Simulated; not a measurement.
# NbC (Niobocarbide, Fm-3m): pressure against volume, fitted and tested on a withheld row

System: NbC (Niobocarbide, Fm-3m), 1 C and 1 Nb in the cell. From the study “Phonons of NbC (Niobocarbide, Fm-3m) against volume”.

Method: DFT PBEsol, scalar-relativistic, plane waves, PAW; PAW set soft_1. Settings shared by all rows: cutoff 420 eV, 16×16×16 k-mesh. The runs are without spin polarisation, although the cell has an odd electron count. The PAW files were made for PBE; the program adapts parts of them to the functional of the run, but their partial waves stay those of PBE, an approximation that was not tested in this session. Only the zone centre was solved, so an instability at another wavevector cannot show here.

Each row is one cell with its response, relaxed at fixed volume as far as symmetry leaves anything free; energies are extrapolated to zero smearing, and E0 is that at rest; shape and atoms are relaxed in each cell where symmetry leaves them free; all runs use 16×16×16 k points and Methfessel-Paxton smearing of 0.2 eV.

Results; the value marked ? is withheld:

```tsv
volume (Å³/atom)	pressure (GPa)
9.912	42.04
10.132	31.79
10.353	22.56
10.573	14.25
10.793	6.76
10.903	?
11.013	0.01
11.234	-6.08
11.454	-11.56
11.674	-16.50
```

**Question.** Choose a law, fit it, and give the withheld pressure (volume = 10.903 Å³/atom).

**Law.** The bulk modulus is B = −dP/d ln V, and it changes with volume, so the pressure is fitted as a parabola in u = ln(V/10.903). In symbols, P = c0 + c1 u + c2 u², with pressure in GPa.

**Fit.** Least squares on 9 rows gives c0 = 3.2604, c1 = -337.069 and c2 = 721.985.

```tsv
volume (Å³/atom)	u	computed	fit	computed − fit
9.912	-0.095292	42.04	41.936	0.104
10.132	-0.073339	31.79	31.864	-0.074
10.353	-0.051762	22.56	22.642	-0.082
10.573	-0.030734	14.25	14.302	-0.052
10.793	-0.01014	6.76	6.753	0.007
11.013	0.010038	0.01	-0.050	0.060
11.234	0.029907	-6.08	-6.175	0.095
11.454	0.049301	-11.56	-11.603	0.043
11.674	0.068326	-16.50	-16.400	-0.100
```

At V = 10.903, where u = 0, the slope gives B = −dP/d ln V = 337 GPa. The fit crosses zero pressure at u = 0.00988, V = 11.01 Å³/atom.

**Prediction.** At volume = 10.903 Å³/atom, u = 0, so the law predicts 3.260 GPa. The computed value is 3.30 GPa, 0.040 above the prediction. The row lies between fitted rows, so this is an interpolation. The miss is smaller than the rms residual of the fit, 0.075.

Wall times in the study that this comes from, which may hold more runs than are used here (PBEsol, NbC, 2 atoms, k-mesh 16×16×16, cutoff 420 eV), all on 4 threads of AMD EPYC 7B13 (Zen 3), shared host:

| run | runs | wall time |
| --- | --- | --- |
| cell relaxation | 2 | 2.4 to 4.3 s each |
| DFPT phonons | 10 | 7.4 to 8 s each |
| SCF | 9 | 0.94 to 1 s each |

[Logs are printed without paths, hosts, clocks, repeated set-up lines and the standing remarks that a program may print on its own settings, such as how far it seeks lower states.]

[Hosts, paths, dates, database ids (printed as entryN), source tags and the programs' standing remarks are cut or masked in the printed files.]
